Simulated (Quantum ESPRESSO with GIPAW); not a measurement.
# Octahedral tilting in CaTiO3 seen by 17O

Starting from the cubic perovskite, neighbouring octahedra are turned by θ about [001] in opposite senses, in all three directions (tilt system a⁰a⁰c⁻). The cell and the cations are held, so the in-plane bonds lengthen as 1/cos θ. GIPAW with PBEsol and plane-wave PAW files from pslibrary 1.0.0 recipes (Ti spn, Ca spn, O n), cutoffs 60 and 576 Ry, a 5×5×5 mesh in every shielding run (Quantum ESPRESSO with GIPAW, a patched development version), without spin-orbit coupling. The atoms are held where the series puts them. The cells were built for this series from an entry of the Crystallography Open Database, taken as a prototype, and need not be stable phases. The shielding is averaged over all O atoms of the cell.

One member of the series, CaTiO3 (I4/mcm) at 6 °, as used in the shielding run:

```
Ti Ca O
1.0
     0.00000    3.83000    3.83000
     3.83000    0.00000    3.83000
     3.83000    3.83000    0.00000
Ti Ca O
2 2 6
Direct
  0.00000 0.00000 0.00000
  0.50000 0.50000 0.50000
  0.25000 0.25000 0.25000
  0.75000 0.75000 0.75000
  0.77628 0.22372 0.27628
  0.27628 0.72372 0.22372
  0.25000 0.25000 0.75000
  0.22372 0.77628 0.72372
  0.72372 0.27628 0.77628
  0.75000 0.75000 0.25000
```

```tsv
angle θ (°)	θ² (deg²)	shortest bond, mean over sites, at O (Å)	mean σ_iso of O (ppm)
0	0.00	1.9150	-249.14
1.5	2.25	1.9154	-249.09
3	9.00	1.9168	-248.96
4.5	20.25	1.9189	-248.79
6	36.00	1.9220	-248.73
7.5	56.25	1.9260	-248.90
9	81.00	1.9309	?
10.5	110.25	1.9367	-250.64
12	144.00	1.9435	-252.54
```

**Task.** Fit mean σ_iso of O against x, the square of the angle in deg²; judge whether a straight line is enough, and predict the withheld row (x = 81.00 deg²).

1. The 8 known rows give Σx = 378.00, Σy = -1996.79, Σx² = 37847.2500 and Σxy = -94792.8150.

2. Slope b = (nΣxy − ΣxΣy)/(nΣx² − (Σx)²) = -0.022239 and intercept a = (Σy − bΣx)/n = -248.548 ppm.

3. Residuals y − a − bx, in the order of the table: -0.59, -0.49, -0.21, +0.21, +0.62, +0.90, +0.36, -0.79 ppm; r.m.s. 0.57 ppm, R² = 0.790. They bend, and a quadratic term takes most of them away: y = -249.12332 + 0.02157304 x − 3.15955e-4 x², r.m.s. 0.027 ppm. The parabola has its maximum at x = 34.1, inside the range, and the rows turn too.

4. At x = 81.00 deg², inside the fitted range, the line gives -250.35 ppm and the parabola -249.45 ppm.

5. The run gives -249.49 ppm. The line misses by -0.86 ppm, the parabola by +0.04 ppm; that is within twice the r.m.s. of the parabola. Verdict: a line is not enough; the parabola both fits and predicts better.

Between neighbouring rows of the full table the slope is +0.22 ppm for 10 deg² of θ² at the low end and -0.56 at the high end. Turning by −θ gives the same structure shifted by one cell, so a mean over an element is even in θ: hence the fit against θ². Semilocal functionals tend to put the empty d states of Ca and Ti too low, which overstates the deshielding of O next to them. The macroscopic shape term is left out. It is common to all sites of a cell; for a sphere, judged roughly from the xx and yy parts of the valence susceptibility, it lies between 4.3 and 4.9 ppm in these runs.

Wall times in the study that this comes from, which may hold more runs than are used here (PBEsol, CaTiO3, 10 atoms, cutoff 60 Ry), all on 4 MPI ranks of Arm Neoverse V1, shared host:

| program | run | k-mesh | runs | wall time |
| --- | --- | --- | --- | --- |
| Quantum ESPRESSO's pw.x | SCF | 4×4×4 | 9 | 98 s to 3.6 min each |
| Quantum ESPRESSO's pw.x | SCF | 5×5×5 | 9 | 4 to 5.5 min each |
| Quantum ESPRESSO's gipaw.x | NMR shieldings | 5×5×5 | 9 | 16 to 33 min each |

Each time is that of one step. Some steps read the files of earlier runs, which need not all be listed here.

[Logs are printed without paths, hosts, clocks, repeated set-up lines and the standing remarks that a program may print on its own settings, such as how far it seeks lower states.]

[Hosts, paths, dates, database ids (printed as entryN), source tags and the programs' standing remarks are cut or masked in the printed files.]

[This study's Quantum ESPRESSO runs used a patched development version (8.0dev).]
